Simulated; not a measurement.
# Charge state 0 of H_i (bond centre, by F) in InF3 (R-3c), part 2 of 2

Aim: the structure, spin and electronic states of H_i (bond centre, by F) in InF3 (R-3c) with charge 0. The model is a cell of 64 host atoms with 1 H put in.

Plane-wave PAW DFT, PBEsol; relaxation and single points of a defect supercell.

So far. Step 2 (Relaxing the atoms, PBEsol): Among the atoms that came to bonding distance: F21–H65 1.16 Å (from 3.38).

## 3. Levels and charges at this geometry

Level of this step: plane-wave PAW DFT, PBEsol; single point of a neutral defect supercell on the structure relaxed with PBEsol.

Defect states can disperse in a cell of this size, so the energy is taken again at a 2×2×2 shifted mesh, on the relaxed structure. This run also reports how far each state near the gap is spread, and the spin density at the nuclei.

The sampling is now a 2×2×2 shifted mesh.

The input, q0_M1.point/input.yaml:

```yaml
crystal:
  checkpoint: "../q0_M1.relax.run"
  host: checkpoint
basis:
  ecutwfc: 420
  xc_grid: 2
hamiltonian:
  xc: pbesol
kpoints:
  mp_grid: { grid: [2, 2, 2], shift: [0.5, 0.5, 0.5] }
magnetization:
  spin_polarized: true
  initial_magnetization: 1
  spin_locking: { lock_magnetization: hard }
scf:
  occupations: { method: fermi_dirac, width: 0.01 }
  max_iter: 60
output:
  forces: true
  eigenvalues: true
  charged_corrections:
    epsilon: [2.34, 2.34, 2.39]
    static_epsilon: [6.02, 6.02, 6.89]
    defect_position: [0.276073, 0.348927, 0.6875]
  eigenstates: { localisation: true }
  populations: true
  efg: {}
checkpoint:
  read: "../q0_M1.relax.run"
  write: "../q0_M1.point.run"
  compress: false
  write_wavefunctions: false
  write_every: 100000
```

The run is started by

```console
> dft run input.yaml --threads 4 --pin off --max-ram 7536MiB --backend cpu --events-out ev --progress --plain --runs-dir out
```

Numbers of over 12 decimals in the logs are rounded to 6 here.

Output:

```text
[...]
crystal.checkpoint: the structure is that of <dir>, a `relax` run, at its step 17: its result, under pbesol at a charge of 0 e; 65 atoms read, 0 with a starting moment; crystal.structure_sha256 for this input is
In: output.efg is read without spin–orbit coupling, which moves field gradients at and beside such atoms by some per cent and up to a factor of two; PAW files take it under magnetization.noncollinear and magnetization.spin_orbit
[...]
Crystal: 65 atoms, lattice volume = 974.261 Å³
Basis set: ecut = 420 eV, 19017 PW (Γ), exchange–correlation on 160×160×160 points (8 copies of the dense FFT grid, shifted against one another)
Bands: 338, of which v1, the nominal top of the filled ones, is band 273 counted from 1 (272 counted from 0)
Symmetry: 1 space group operations
[...]
k-points: 4 of 8 (time reversal used)
[...]
Stability of the state it starts from, as read at its close in the collinear treatment: not read negative (Ritz values of 1 − χ₀K, real part plus size of imaginary part, from 1.0 to 1.3, by its mixing steps under no symmetry); [...]
Starting moments: Σ|m| = 1 μB on 65 of 65 sites; this step starts from the density that it was given
[...]
iter 1 solved again at ethr=4.42e-7 eV; its pass at ethr=3.10e-3 eV (dr2=2.41e-3 eV) is discarded
[...]
SCF iter   8: F=-126867.860270 eV  HF=-126867.860270 eV  |F-HF|=1.89e-9  |Δ(HF+E_count)|=   2.90e-8  Δρ=3.35e-7 (↑3.35e-7 ↓2.79e-7)  dr2=2.92e-9  dr2_m=5.17e-11  M=1.000 μB ∫|m|=1.072 μB  ethr=4.57e-12  ⟨swp⟩=3.2  Hψ=6039  notcnv=0
SCF 1 converged in 8 iterations: F = -126867.860270 eV  dr2 = 2.92e-9
[...]
SCF converged after 8 iterations
[...]
Magnetization: 1.0000 μB (273.0000 up, 272.0000 down)
Absolute magnetization: 1.0222 μB (∫|ρ↑−ρ↓|, with the PAW one-centre terms)
[...]
Per-site moments (μB) at R_I (Å): [(0.00751401, 0.854052), (0.00820526, 0.858638), (0.0045088, 0.857755), [... 62 left out ...]
Free energy (F): -126867.860270 eV
[...]
Internal energy: -126867.860270 eV  (E = F + TS)
E sigma→0 (E₀):  -126867.860270 eV
Fermi energy:    5.493561 (↑ 5.956671, ↓ 3.112151) eV
[...]
--- Forces (eV/Å), atoms counted from 1 ---
  atom   1  In     0.01347154     0.00231211     0.00681074
  atom   2  In    -0.01623277    -0.01039725     0.01480528
  [... 7 atoms left out ...]
  atom  10  In    -0.02601434     0.02235301    -0.00084306
  atom  11  F      0.02555498    -0.00984008     0.01677442
  atom  12  F     -0.01747041    -0.01991596     0.02022033
  [... 1 atom left out ...]
  atom  14  F      0.02634051     0.01466413    -0.02157330
  atom  15  F      0.00541719    -0.01838488     0.00706351
  atom  16  F     -0.00390701    -0.00311300    -0.00486324
  [... 4 atoms left out ...]
  atom  21  F      0.00604775     0.00324755     0.00661284
  [... 14 atoms left out ...]
  atom  36  F      0.04486558     0.01505003    -0.03327099
  [... 20 atoms left out ...]
  atom  57  In    -0.01710835    -0.00667955    -0.01114773
  [... 7 atoms left out ...]
  atom  65  H     -0.00081739     0.00301510    -0.00204855
  max |Σ_I F_I| component: 6.64e-7 eV/Å
--- PAW observables at the nuclei: V_zz in 10²¹ V/m², potentials from the cell's mean, atoms counted from 1 ---
  [... 18 lines on atoms farther from the defect left out ...]
  atom  10  In V_zz =    +6.462833   η = 0.3687   by run symmetry: allowed
            electrostatic potential = -7933.488602 V   contact ρ = 1131252.261009 e/Å³   contact ρ_s (e/Å³): all electrons +9.225064, valence +9.092941
  atom  11  F  V_zz =   +13.192865   η = 0.2661   by run symmetry: allowed
[...]
atom  12  F  V_zz =   +14.172973   η = 0.1797   by run symmetry: allowed
[...]
atom  14  F  V_zz =   +13.001850   η = 0.2984   by run symmetry: allowed
[...]
atom  15  F  V_zz =   +13.798397   η = 0.1897   by run symmetry: allowed
[...]
atom  16  F  V_zz =   -11.104944   η = 0.6453   by run symmetry: allowed
[...]
atom  21  F  V_zz =   -11.086283   η = 0.6319   by run symmetry: allowed
[...]
atom  36  F  V_zz =   +13.380150   η = 0.2494   by run symmetry: allowed
[...]
atom  57  In V_zz =    +7.496947   η = 0.3043   by run symmetry: allowed
[...]
atom  65  H  V_zz =    +0.881711   η = 0.2823   by run symmetry: allowed
[...]
--- Band table (eV; the first three rows and the last of 8) ---
[...]
[... further k-points left out ...]
--- Löwdin populations: 65 sites ---
  site symbol       q [e]    m [muB]
     0     In     11.5506     0.0408
     1     In     11.5463     0.0412
  [... 7 atoms left out ...]
     9     In     11.5665     0.0638
    10      F      7.4593     0.0058
    11      F      7.4596     0.0055
  [... 1 atom left out ...]
    13      F      7.4635     0.0055
    14      F      7.4641     0.0066
    15      F      7.3908     0.0045
  [... 4 atoms left out ...]
    20      F      7.3915     0.0045
  [... 14 atoms left out ...]
    35      F      7.4595     0.0062
  [... 20 atoms left out ...]
    56     In     11.5671     0.0686
  [... 7 atoms left out ...]
    64      H      0.5587     0.0048
  spilling = 0.002922 (of n_electrons = 545.000000)
```

It took 84 s on 4 threads of Intel Xeon 6975P-C (Granite Rapids), shared host; peak memory 6.2 GiB; 5.4 min of CPU time.

Under PBEsol at a 2×2×2 shifted mesh the largest force component on this structure is 0.04 eV/Å.

States next to the filling edge at the first k-point, on the run's own zero (eigenstates.tsv). The participation number counts the atoms that a state is spread over, of 65; bands count from 0.

```tsv
spin	band	energy (eV)	occupation	participation	largest share on	share
down	266	0.910	1.00	24.3	F61	0.06
down	267	0.923	1.00	29.5	F28	0.06
down	268	0.930	1.00	33.0	F8	0.06
down	269	0.951	1.00	30.1	F7	0.06
down	270	0.967	1.00	35.3	F5	0.04
down	271	0.983	1.00	32.4	F8	0.05
down	272	5.238	0.00	57.1	In57	0.03
down	273	6.565	0.00	52.8	In57	0.04
down	274	7.207	0.00	26.1	In10	0.10
down	275	7.304	0.00	30.3	In57	0.10
down	276	7.377	0.00	45.1	In25	0.05
up	267	0.915	1.00	29.0	F28	0.06
up	268	0.922	1.00	32.4	F8	0.06
up	269	0.941	1.00	30.0	F7	0.06
up	270	0.957	1.00	35.2	F5	0.04
up	271	0.974	1.00	32.2	F8	0.05
up	272	5.194	1.00	57.0	In57	0.03
up	273	6.522	0.00	52.0	In57	0.05
up	274	7.159	0.00	25.6	In10	0.11
up	275	7.257	0.00	30.1	In57	0.10
up	276	7.332	0.00	44.5	In25	0.05
up	277	7.403	0.00	43.8	In18	0.05
```

Löwdin populations of the atoms near the centre, and their excess over far atoms of the same element, which can also hold differences between inequivalent host sites (the log counts sites from 0):

```tsv
atom	distance from the centre (Å)	electrons	excess
F16	1.07	7.391	-0.070
In10	1.24	11.567	0.019
H65	1.89	0.559	-
F12	2.28	7.460	-0.002
F15	2.30	7.464	0.003
F11	2.35	7.459	-0.002
F14	2.38	7.463	0.002
F21	2.94	7.391	-0.070
```

The atoms' spheres hold 0.38 of the 1 μB, none over 0.02 μB.

Isotropic hyperfine couplings from the contact spin densities (Fermi contact term with core polarisation, no dipolar part), the largest:

```tsv
atom	isotope	distance from the centre (Å)	contact spin density (e/Å³)	A (MHz)
In57	115In	3.07	10.0	1461.2
In25	115In	3.89	9.98	1456.5
In10	115In	1.24	9.23	1347.0
In18	115In	4.66	9.21	1345.0
In26	115In	4.86	5.70	832.3
In2	115In	5.79	5.69	831.1
In42	115In	5.29	5.67	828.4
In50	115In	6.92	5.67	827.7
In17	115In	3.77	5.65	825.4
In49	115In	6.22	5.65	824.4
```

## 4. One more run at this charge

The first relaxation is repeated from another random start, with a change in its input.

The input, q0_M1.try0/input.yaml:

```yaml
crystal:
  lattice:
    - [5.39353936, 3.1139614, 9.66800456]
    - [-5.39353936, 3.1139614, 9.66800456]
    - [0.0, -6.2279228, 9.66800456]
  atoms:
    - { symbol: In, position: [0.0, 0.0, 0.0] }
    - { symbol: In, position: [0.25, 0.25, 0.25] }
[... 7 atom lines left out ...]
    - { symbol: In, position: [0.25, 0.25, 0.75] }
    - { symbol: F, position: [0.43667034, 0.125, 0.81332966] }
    - { symbol: F, position: [0.125, 0.31332966, 0.93667034] }
    - { symbol: F, position: [0.18667034, 0.06332966, 0.875] }
    - { symbol: F, position: [0.375, 0.18667034, 0.56332966] }
    - { symbol: F, position: [0.06332966, 0.375, 0.68667034] }
    - { symbol: F, position: [0.31332966, 0.43667034, 0.625] }
[... 4 atom lines left out ...]
    - { symbol: F, position: [0.18667034, 0.56332966, 0.375] }
[... 14 atom lines left out ...]
    - { symbol: F, position: [0.625, 0.31332966, 0.43667034] }
[... 10 atom lines left out ...]
    - { symbol: F, position: [0.56332966, 0.375, 0.68667034] }
[... 9 atom lines left out ...]
    - { symbol: In, position: [0.5, 0.5, 0.5] }
[... 7 atom lines left out ...]
    - { symbol: H, position: [0.276073, 0.348927, 0.6875] }
  host:
    repeats: [2, 2, 2]
    atoms:
      - { symbol: In, position: [0.0, 0.0, 0.0] }
      - { symbol: In, position: [0.5, 0.5, 0.5] }
      # ... 6 more atoms of the perfect host
basis:
  ecutwfc: 420
  xc_grid: 2
hamiltonian:
  xc: pbesol
kpoints:
  mp_grid: { grid: [1, 1, 1], shift: [0.25, 0.25, 0.25] }
magnetization:
  spin_polarized: true
  initial_magnetization: 1
scf:
  occupations: { method: fermi_dirac, width: 0.01 }
  max_iter: 60
output:
  forces: true
  charged_corrections:
    epsilon: [2.34, 2.34, 2.39]
    static_epsilon: [6.02, 6.02, 6.89]
    defect_position: [0.276073, 0.348927, 0.6875]
relax:
  f_tol: 0.02
  max_steps: 40
  random_displacement: { amplitude: 0.05, seed: 1372 }
```

Output:

```text
[...]
Crystal: 65 atoms, lattice volume = 974.261 Å³
Basis set: ecut = 420 eV, 19017 PW (Γ), exchange–correlation on 160×160×160 points (8 copies of the dense FFT grid, shifted against one another)
Bands: 338, of which v1, the nominal top of the filled ones, is band 273 counted from 1 (272 counted from 0)
Symmetry: 1 space group operations
k-points: 1
[...]
Starting moments: Σ|m| = 1 μB on 65 of 65 sites
[...]
SCF iter   1: F=—  HF=-126888.289132 eV  |F-HF|=—  |Δ(HF+E_count)|=         —  Δρ=5.56e-2 (↑5.48e-2 ↓5.56e-2)  dr2=8.58e1  dr2_m=4.43e-2  M=1.000 μB ∫|m|=1.028 μB  β_m=1.00  ethr=3.10e-3  ⟨swp⟩=5.0  Hψ=2534  notcnv=0  defer=96
[...]
SCF iter   8: F=—  HF=-126854.770211 eV  |F-HF|=—  |Δ(HF+E_count)|=   1.56e-4  Δρ=2.05e-4 (↑2.05e-4 ↓1.87e-4)  dr2=5.89e-4  dr2_m=2.07e-4  M=0.998 μB ∫|m|=1.066 μB  β_m=0.30  ethr=6.03e-7  ⟨swp⟩=3.0  Hψ=1483  notcnv=0  defer=116
[...]
spin-set hold released at iteration 8 (site moments contracting): the magnetisation degrees of freedom join the quasi-Newton model from the next iteration; the mixer history was flushed
SCF iter   9: F=—  HF=-126854.770612 eV  |F-HF|=—  |Δ(HF+E_count)|=   4.01e-4  Δρ=1.54e-4 (↑1.54e-4 ↓1.36e-4)  dr2=2.85e-4  dr2_m=1.28e-4  M=0.999 μB ∫|m|=1.067 μB  β_m=0.65  ethr=1.08e-7  ⟨swp⟩=2.0  Hψ=866  notcnv=0  defer=116
[...]
SCF iter  13: F=-126854.771494 eV  HF=-126854.771494 eV  |F-HF|=9.66e-8  |Δ(HF+E_count)|=   3.62e-6  Δρ=2.60e-6 (↑2.60e-6 ↓2.31e-6)  dr2=2.30e-7  dr2_m=9.90e-9  M=0.999 μB ∫|m|=1.071 μB  ethr=3.75e-10  ⟨swp⟩=3.0  Hψ=1703  notcnv=0
SCF 1 converged in 13 iterations: F = -126854.771494 eV  dr2 = 2.30e-7
[...]
relax step   1: F+E_penalty+E_count = -126854.77149449 eV  Δ(F+E_penalty+E_count) = +0.000e0 eV  max|allowed force component| = 3.359e1 eV/Å  Δτ_max = 0.0000 Å  (13 SCF iters, dr2 threshold 1.00e-5 eV, accepted)
[...]
relax step   2: F+E_penalty+E_count = -126863.37280756 eV  Δ(F+E_penalty+E_count) = -8.601e0 eV  max|allowed force component| = 1.029e1 eV/Å  Δτ_max = 0.1651 Å  (7 SCF iters, dr2 threshold 1.00e-4 eV, accepted)
[...]
relax step   5: F+E_penalty+E_count = -126866.70809867 eV  Δ(F+E_penalty+E_count) = -2.230e-1 eV  max|allowed force component| = 6.524e-1 eV/Å  Δτ_max = 0.2000 Å  (6 SCF iters, dr2 threshold 1.00e-4 eV, accepted)
[...]
relax step  10: F+E_penalty+E_count = -126867.43294934 eV  Δ(F+E_penalty+E_count) = -2.438e-1 eV  max|allowed force component| = 1.216e0 eV/Å  Δτ_max = 0.2000 Å  (6 SCF iters, dr2 threshold 1.00e-4 eV, accepted)
[...]
relax step  15: F+E_penalty+E_count = -126868.11213036 eV  Δ(F+E_penalty+E_count) = -1.182e-1 eV  max|allowed force component| = 9.912e-1 eV/Å  Δτ_max = 0.1943 Å  (6 SCF iters, dr2 threshold 8.10e-5 eV, accepted)
[...]
relax step  18: F+E_penalty+E_count = -126868.20515263 eV  Δ(F+E_penalty+E_count) = -1.034e-3 eV  max|allowed force component| = 7.769e-3 eV/Å  Δτ_max = 0.0106 Å  (10 SCF iters, accepted)
NSCF: frozen V_eff on 1 k-points
[...]
SCF converged after 10 iterations
Magnetization: 0.5264 μB (272.7632 up, 272.2368 down)
Absolute magnetization: 0.5495 μB (∫|ρ↑−ρ↓|, with the PAW one-centre terms)
[...]
Per-site moments (μB) at R_I (Å): [(0.0042626, 0.854014), (0.00431338, 0.858705), (0.0020873, 0.857805), [... 62 left out ...]
Free energy (F): -126868.205153 eV
[...]
Internal energy: -126868.194206 eV  (E = F + TS)
E sigma→0 (E₀):  -126868.199679 eV
Entropy (-TS):   -0.010947 eV (-0.168 meV/atom)
Fermi energy:    5.212334 eV
[...]
--- Forces (eV/Å), atoms counted from 1 ---
  atom   1  In     0.00183846    -0.00059992    -0.00101125
  atom   2  In    -0.00220608    -0.00045908     0.00108592
  [... 7 atoms left out ...]
  atom  10  In    -0.00732064     0.00776923     0.00136419
  atom  11  F      0.00093827     0.00097570    -0.00004935
  atom  12  F     -0.00005724    -0.00066250     0.00038657
  atom  13  F      0.00054791    -0.00064806    -0.00064759
  atom  14  F      0.00312012    -0.00017704    -0.00118471
  atom  15  F      0.00000686    -0.00056425    -0.00066584
  atom  16  F      0.00018158     0.00144448    -0.00083077
  [... 19 atoms left out ...]
  atom  36  F      0.00085785    -0.00007027    -0.00075900
  [... 20 atoms left out ...]
  atom  57  In    -0.00412936    -0.00155293    -0.00460884
  [... 7 atoms left out ...]
  atom  65  H      0.00159641    -0.00006284    -0.00088208
  max |Σ_I F_I| component: 8.01e-6 eV/Å
--- Band table (eV) ---
[...]
--- The result so far, ahead of a search for a lower minimum behind the relaxation; the run's own can be another ---
--- Relaxed structure (18 steps of the walk, 18 accepted, 0 SCFs on fresh bases) ---
  F+E_penalty+E_count = -126868.20515263 eV   max|allowed force component| = 7.769e-3 eV/Å
  atoms:
    - { symbol: In, position: [-0.002909, -0.006875, 0.005314] }
    - { symbol: In, position: [0.250806, 0.249413, 0.252056] }
    [... 7 atoms left out ...]
    - { symbol: In, position: [0.247667, 0.231601, 0.762566] }
    - { symbol: F, position: [0.438531, 0.133372, 0.810296] }
    - { symbol: F, position: [0.129191, 0.312800, 0.933983] }
    - { symbol: F, position: [0.192905, 0.041703, 0.887480] }
    - { symbol: F, position: [0.372208, 0.181432, 0.568811] }
    - { symbol: F, position: [0.062460, 0.366397, 0.693699] }
    - { symbol: F, position: [0.301842, 0.444768, 0.591230] }
    [... 19 atoms left out ...]
    - { symbol: F, position: [0.619917, 0.311501, 0.439151] }
    [... 20 atoms left out ...]
    - { symbol: In, position: [0.509762, 0.499758, 0.494318] }
    [... 7 atoms left out ...]
    - { symbol: H, position: [0.249869, 0.497684, 0.502774] }
    [... 65 atoms left out ...]
```

Wall time 4.3 min (4 threads); peak memory 3.5 GiB.

The change under test: free moment. Keys that steer the run, such as step limits, occupations and the start, can differ too, as the input shows.

Step by step:

```tsv
step	energy less that of the first step (eV)	largest force component (eV/Å)
1	0.0000	33.5931
2	-8.6013	10.2888
3	-10.9706	3.3962
4	-11.7136	1.4486
5	-11.9366	0.6524
6	-12.0744	0.2825
7	-12.1683	0.4255
8	-12.2897	0.5033
9	-12.4177	1.7268
10	-12.6615	1.2160
11	-12.8366	1.3031
12	-12.9544	1.0632
13	-13.0746	0.6069
14	-13.2225	0.4985
15	-13.3406	0.9912
16	-13.4286	0.1222
17	-13.4326	0.0416
18	-13.4337	0.0078
```

The atoms that moved most (Å, from the sites as typed, ahead of the random displacement, the mean shift of all atoms taken out):

```tsv
atom	dx	dy	dz	length
H65	-0.942	1.533	-0.595	1.895
F21	0.132	-0.248	0.371	0.465
F16	-0.104	0.201	-0.354	0.420
F13	0.152	-0.125	-0.022	0.198
In10	0.089	-0.142	-0.073	0.183
F24	-0.123	0.076	0.041	0.151
In18	-0.059	0.094	0.092	0.144
F23	0.062	-0.100	-0.057	0.131
```

With the change (free moment) the relaxation ends 0.003 eV below the first, level with it.

From the caveats of place-levels on the PBEsol run of this state at a 2×2×2 shifted mesh, each cut to its opening words:

- charge 0 (1 μB): a band-filling correction moves a carrier to the host's band edge, which changes its energy by -0.211 eV
- charge 0 (1 μB): its displacements don't fall off away from the defect: farther atoms stand 0.052 Å off the host's places
- charge 0 (1 μB): its moments are held at its close (magnetization.spin_locking), by a field of 0.256 eV a Bohr magneton, and its energy and levels are of the state that this [...]

The relaxation ends 207 meV an atom lower than the displaced start, with a largest force component of 0.0078 eV/Å.

## 5. Results

| Item | Value |
| --- | --- |
| charge | 0 |
| total moment | 1.00 μB, locked in the input |
| energy gained in the first finished relaxation of this state as set up | 12.38 eV, from the start as set up |
| largest displacement from the places given at the start | 1.89 Å |
| neighbours of H65 | F 1.16, F 1.16, F 2.52, F 2.53, In 2.84, In 2.84, F 2.85, F 2.86 Å |
| states at the filling edge | highest filled above lowest empty |

**Reading.** At charge 0 the cell relaxes by 12.38 eV from its start (a figure that depends in part on that start) in its first finished relaxation; after the last one (PBEsol) atoms stand up to 1.89 Å from the places given at the start. place-levels (PBEsol) holds charge 0 at 1 μB, and puts (+1/0) at 4.20 eV (with band filling) and (0/−1) at 5.55 eV (with band filling) above the valence top, with a gap of 4.17 eV. The energy fell by 12.382 eV from the randomly displaced start; against the sites as typed, H65 ends farthest off, by 1.89 Å, once the mean shift is taken out. H65 ends 1.89 Å from where it was put, so the defect's name tells the start alone. Under PBEsol at a 2×2×2 shifted mesh, the highest filled level lies above the lowest empty one, over k-points or spin channels, under a smearing of 0.01 eV. Under PBEsol at a 2×2×2 shifted mesh, the place-levels run that reads this state adds a band-filling term of -0.21 eV, which it does where it finds carriers beyond a band edge of the host. Under PBEsol the spin or a carrier reads as spread out; as far as it is, those hyperfine couplings shrink as the cell grows and aren't those of a centre alone. With the change (free moment) the relaxation ends 0.003 eV below the first, level with it. What this leaves open: PBEsol makes the gap too small and tends to spread out bound carriers; spin–orbit coupling, which can matter with heavy atoms, is left out.

[Logs are printed without paths, hosts, clocks, repeated set-up lines and the standing remarks that a program may print on its own settings, such as how far it seeks lower states.]

[Hosts, paths, dates, database ids (printed as entryN), source tags and the programs' standing remarks are cut or masked in the printed files.]

[A defect's name tells the site on which it was built; relaxed atoms can leave that site.]

[For some hosts the program warned that the k-mesh of the response run may be too coarse for force constants and the static dielectric constant; such warnings are not shown here.]
